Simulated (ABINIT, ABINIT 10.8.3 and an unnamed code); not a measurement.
# Do two plane-wave codes agree on RbBr (Fm-3m)?

Wanted: a cross-check of GW on RbBr (Fm-3m) between programs and kinds of potentials.

Main program and level: ABINIT 10.8.3 and the unnamed code; PBE and many-body steps on it, plane waves.

This is a report of a sequence of runs, with most program output left out.

The database entry behind the starting cell differs from later determinations by our own check (about 0.5 % short), so it need not match the best structure at ambient conditions.

### 1. The starting structure

The structure is cubic, space group Fm-3m (No. 225). Conventional cell: a = 6.854 Å, b = 6.854 Å, c = 6.854 Å, α = 90.00°, β = 90.00°, γ = 90.00°. Rb has 6 Br at 3.43 Å nearest. Nearest to Br lie 6 Rb at 3.43 Å. Farther neighbours and most contacts between anions are not listed.

The cell and positions come from the Crystallography Open Database and are kept as given unless a step says otherwise.

### 2. Empty states on the mesh, 4×4×4 mesh, 1478 bands

This step: ABINIT 10.8.3; DFT, PBE, plane waves, norm-conserving pseudopotentials.

The sums over transitions need many empty states on a uniform mesh; this step solves for them.

run.abi reads:

```
acell 3*1.0 Angstrom
rprim 
  0.000000000000 3.427000000000 3.427000000000
  3.427000000000 0.000000000000 3.427000000000
  3.427000000000 3.427000000000 -0.000000000000
ntypat 2
znucl 37 35
natom 2
typat 1 2
xred 
  0.000000000000 0.000000000000 0.000000000000
  0.500000000000 0.500000000000 0.500000000000
pp_dirpath "pseudos"
pseudos "Rb.upf, Br.upf"
ecut 19
ngkpt 4 4 4
nshiftk 1
shiftk 0 0 0
kptopt 1
chksymbreak 0
irdden 1
istwfk *1
nband 1478
prtvol 0
optdriver 6
gwr_task "HDIAGO"
paral_kgb 0
occopt 1
indata_prefix "in"
outdata_prefix "out"
tmpdata_prefix "tmp"
```

The run is started by

```console
$ OMP_NUM_THREADS=1 mpirun -n 4 abinit run.abi > log
```

Numbers from this step:

* gap: 4.364 eV
* k of the valence top: 0, 0, 0
* k of the conduction bottom: 0, 0, 0
* least direct gap: 4.364 eV
* k points computed: 8
* lowest point of the top converged band, above the valence top: 394.4428 eV

On this mesh the gap is 4.364 eV.

The density comes from a self-consistent run that is not shown.

### 3. Screening, 4×4×4 mesh, 604 bands, screening to 283 eV

The RPA dielectric matrix is built and inverted for each q.

This step: RPA screening on PBE, plane waves, norm-conserving pseudopotentials.

Changes to run.abi since step 2:

```diff
@@ -20,10 +20,11 @@
 chksymbreak 0
-irdden 1
 istwfk *1
-nband 1478
-prtvol 0
-optdriver 6
-gwr_task "HDIAGO"
-paral_kgb 0
 occopt 1
+irdwfk 1
+optdriver 3
+nband 604
+ecuteps 10.4
+inclvkb 2
+awtr 1
+symchi 1
 indata_prefix "in"
```

Numbers from this step:

- ε∞ with local fields, on this mesh, along the program's q direction: 2.365
- the same without local fields: 2.844
- plasma frequency: 16.56 eV
- plane waves in the screening matrix: 893

Local fields lower ε∞ by 17 %.

### 4. ABINIT, norm-conserving, Godby-Needs plasmon pole

The self-energy is evaluated for the states that the input lists, and the levels follow from it, in one-shot runs by the linearised quasiparticle equation.

This step: G0W0 on PBE, plane waves, norm-conserving pseudopotentials.

Changes to run.abi since step 3:

```diff
@@ -23,8 +23,15 @@
 irdwfk 1
-optdriver 3
+optdriver 4
 nband 604
+gwcalctyp 0
+ecutsigx 19
+symsigma 1
+nkptgw 1
+kptgw 
+  0.0000000000 0.0000000000 0.0000000000
+bdgw 
+  6 12
 ecuteps 10.4
-inclvkb 2
-awtr 1
-symchi 1
+irdscr 1
+ppmodel 1
 indata_prefix "in"
```

This step gave:

```yaml
g0w0_gap_on_the_points_computed: 6.888 eV
starting_gap_on_the_mesh: 4.364 eV
k_of_the_valence_top: 0, 0, 0
k_of_the_conduction_bottom: 0, 0, 0
z_at_the_valence_top: 0.811
z_at_the_conduction_bottom: 0.867
least_direct_g0w0_gap_on_the_computed_points: 6.888 eV
```

The gap on the mesh goes from 4.36 eV to 6.89 eV, a correction of +2.52 eV.

### 5. Screening, 4×4×4 mesh, 604 bands, screening to 283 eV

This step: RPA screening on PBE, plane waves, norm-conserving pseudopotentials.

Changes to run.abi since step 4:

```diff
@@ -23,15 +23,14 @@
 irdwfk 1
-optdriver 4
+optdriver 3
 nband 604
-gwcalctyp 0
-ecutsigx 19
-symsigma 1
-nkptgw 1
-kptgw 
-  0.0000000000 0.0000000000 0.0000000000
-bdgw 
-  6 12
 ecuteps 10.4
-irdscr 1
-ppmodel 1
+inclvkb 2
+awtr 1
+symchi 1
+gwcalctyp 2
+nfreqre 16
+freqremax 40 eV
+nfreqim 8
+spmeth 1
+nomegasf 120
 indata_prefix "in"
```

This step gave:

- ε∞ with local fields, on this mesh, along the program's q direction: 2.394
- the same without local fields: 2.885
- plasma frequency: 16.56 eV
- plane waves in the screening matrix: 893

### 6. ABINIT, norm-conserving, contour deformation

This step: G0W0 on PBE, plane waves, norm-conserving pseudopotentials.

Changes to run.abi since step 5:

```diff
@@ -23,14 +23,15 @@
 irdwfk 1
-optdriver 3
+optdriver 4
 nband 604
+gwcalctyp 2
+ecutsigx 19
+symsigma 1
+nkptgw 1
+kptgw 
+  0.0000000000 0.0000000000 0.0000000000
+bdgw 
+  6 12
 ecuteps 10.4
-inclvkb 2
-awtr 1
-symchi 1
-gwcalctyp 2
-nfreqre 16
-freqremax 40 eV
-nfreqim 8
-spmeth 1
-nomegasf 120
+irdscr 1
+gwmem 01
 indata_prefix "in"
```

Numbers from this step:

| Property | Result |
| --- | --- |
| G0W0 gap on the points computed | 6.79 eV |
| starting gap on the mesh | 4.364 eV |
| k of the valence top | 0, 0, 0 |
| k of the conduction bottom | 0, 0, 0 |
| Z at the valence top | 0.793 |
| Z at the conduction bottom | 0.857 |
| least direct G0W0 gap on the computed points | 6.79 eV |

Against G0W0 in ABINIT (4×4×4 mesh, 604 bands, screening to 283 eV, Godby-Needs plasmon pole), the gap moves by −0.098 eV.

### 7. The unnamed code, norm-conserving, Godby-Needs plasmon pole

This step: unnamed code; G0W0 on PBE, plane waves, norm-conserving pseudopotentials.

G0W0 replaces the xc potential by the self-energy, built once from these orbitals. Only a window of levels is corrected, while the sums run over the empty bands that the input names.

input.yaml reads:

```yaml
crystal:
  lattice:
    - [0.0, 3.427, 3.427]
    - [3.427, 0.0, 3.427]
    - [3.427, 3.427, 0.0]
  atoms:
    - { symbol: Rb, position: [0.0, 0.0, 0.0] }
    - { symbol: Br, position: [0.5, 0.5, 0.5] }
kpoints:
  mp_grid: { grid: [4, 4, 4] }
hamiltonian:
  xc: pbe
  pseudopotentials: { kind: nc, accuracy: standard }
scf:
  occupations: { method: fixed }
gw:
  n_empty_bands: 596
  ecut_chi: 283.0
  qp_bands: [v2, c2]
  qp_kpoints: [[0.0, 0.0, 0.0]]
  screening: { model: godby_needs }
  pair_densities: pseudo
  plasmon_pole_fit_frequency: 16.5551
basis:
  ecutwfc: 517.02
```

The run is started by

```console
$ dft run input.yaml --threads 4 --pin off --max-ram 14745MiB --backend cpu --events-out ev --progress --plain --runs-dir out
```

Elapsed: 54 s, on 4 threads; peak memory 2.4 GiB.

Numbers from this step:

```yaml
g0w0_gap_on_the_points_computed: 6.876 eV
starting_gap_on_the_mesh: 4.365 eV
z_at_the_valence_top: 0.8101
z_at_the_conduction_bottom: 0.8664
k_of_the_valence_top: 0, 0, 0
k_of_the_conduction_bottom: 0, 0, 0
gap_by_the_linearised_equation: 6.910 eV
```

Against G0W0 in ABINIT (4×4×4 mesh, 604 bands, screening to 283 eV, Godby-Needs plasmon pole), the gap moves by −0.012 eV.

### 8. The unnamed code, PAW, contour deformation

This step: G0W0 on PBE, plane waves, PAW.

input.yaml, the sections that differ from step 7:

```yaml
hamiltonian:
  xc: pbe
gw:
  n_empty_bands: 596
  ecut_chi: 283.0
  qp_bands: [v2, c2]
  qp_kpoints: [[0.0, 0.0, 0.0]]
  screening: { model: contour_deformation }
# crystal, kpoints, scf: as in step 7
# basis: removed
```

Run time: 1.9 min. Hardware: 4 threads; peak memory 1.2 GiB.

Numbers from this step:

| Quantity | Value |
| --- | --- |
| G0W0 gap on the points computed | 6.945 eV |
| starting gap on the mesh | 4.364 eV |
| Z at the valence top | 0.8015 |
| Z at the conduction bottom | 0.8622 |
| k of the valence top | 0, 0, 0 |
| k of the conduction bottom | 0, 0, 0 |
| gap by the linearised equation | 7.010 eV |

Against G0W0 in ABINIT (4×4×4 mesh, 604 bands, screening to 283 eV, contour deformation), the gap moves by +0.155 eV.

### 9. The unnamed code, norm-conserving, contour deformation

This step: G0W0 on PBE, plane waves, norm-conserving pseudopotentials.

Changes to input.yaml since step 8:

```diff
@@ -12,2 +12,3 @@
   xc: pbe
+  pseudopotentials: { kind: nc, accuracy: standard }
 scf:
@@ -20 +21,4 @@
   screening: { model: contour_deformation }
+  pair_densities: pseudo
+basis:
+  ecutwfc: 517.02
```

Elapsed: 95 s, on 4 threads; peak memory 1.8 GiB.

Numbers from this step:

- G0W0 gap on the points computed: 6.893 eV
- starting gap on the mesh: 4.365 eV
- k of the valence top: 0, 0, 0
- k of the conduction bottom: 0, 0, 0
- gap by the linearised equation: 6.958 eV

Against G0W0 in ABINIT (4×4×4 mesh, 604 bands, screening to 283 eV, contour deformation), the gap moves by +0.103 eV.

### 10. Side by side

Times are wall times on the hardware named with each run, good to a factor of about two.

```csv
run,mesh,bands,screening cutoff (eV),DFT gap (eV),gap on the mesh (eV),direct (eV),ε∞ used,time
"ABINIT, norm-conserving, Godby-Needs plasmon pole",4×4×4,604,283,4.364,6.888,6.888,2.37,-
"ABINIT, norm-conserving, contour deformation",4×4×4,604,283,4.364,6.790,6.790,2.39,-
"unnamed code, norm-conserving, Godby-Needs plasmon pole",4×4×4,604,283,4.365,6.876,-,2.36,54 s
"unnamed code, PAW, contour deformation",4×4×4,604,283,4.364,6.945,-,2.36,1.9 min
"unnamed code, norm-conserving, contour deformation",4×4×4,604,283,4.365,6.893,-,2.36,95 s
```

### 11. What came out

```yaml
abinit_norm_conserving_godby_needs_plasmon_pole: 6.888 eV
abinit_norm_conserving_contour_deformation: 6.790 eV
dft_norm_conserving_godby_needs_plasmon_pole: 6.876 eV
dft_paw_contour_deformation: 6.945 eV
dft_norm_conserving_contour_deformation: 6.893 eV
known_limits: not at the basis limit; no spin-orbit coupling
```

**Reading.** The unnamed code, norm-conserving, Godby-Needs plasmon pole lies −0.012 eV from ABINIT, norm-conserving, Godby-Needs plasmon pole; the starts differ by +0.001 eV and the shifts by −0.013 eV. The unnamed code solves the quasiparticle equation for its root while ABINIT linearises it; linearised, the unnamed code gives 6.910 eV, +0.022 eV from ABINIT. The unnamed code, PAW, contour deformation lies +0.155 eV from ABINIT, norm-conserving, contour deformation; the starts differ by +0.001 eV and the shifts by +0.154 eV. The unnamed code solves the quasiparticle equation for its root while ABINIT linearises it; linearised, the unnamed code gives 7.010 eV, +0.220 eV from ABINIT. The unnamed code, norm-conserving, contour deformation lies +0.103 eV from ABINIT, norm-conserving, contour deformation; the starts differ by +0.001 eV and the shifts by +0.103 eV. The unnamed code solves the quasiparticle equation for its root while ABINIT linearises it; linearised, the unnamed code gives 6.958 eV, +0.168 eV from ABINIT. Rows with PAW differ in potentials and in the treatment of core-valence exchange; only pairs with norm-conserving files and the same frequency model test the programs themselves. The unnamed code builds its density on the GW mesh itself and its time holds the whole chain; ABINIT read a density from a denser mesh. Bands and cutoff are finite, so the gap is not at the basis limit. The miss can reach some tenths of an eV and take either sign; the mesh is an error of its own. In the G0W0 runs levels were corrected at 1 k point alone, so a gap called «on the mesh» is the least over those, and an edge elsewhere would be missed. The many-body steps are scalar-relativistic: spin-orbit coupling is not in them.

[Paths, hosts, dates, memory and timing lines, banners, echoed tables and standing remarks are left out of the program output.]

[Logs are printed without paths, hosts, clocks, repeated set-up lines and the standing remarks that a program may print on its own settings, such as how far it seeks lower states.]

[Runs of the session that timed out or met a known fault of the program may be left out.]

[Hosts, paths, dates, database ids (printed as entryN), source tags and the programs' standing remarks are cut or masked in the printed files.]

[G0W0 gaps are taken among the corrected bands and points alone; a level outside them can change the order at an edge.]

[Where the unnamed code stands beside ABINIT at settings called matched, ABINIT's density can come from a denser mesh and the files from another edition; pairs whose starting gaps differed by over 0.03 eV were left out, so agreement reads better than it is.]
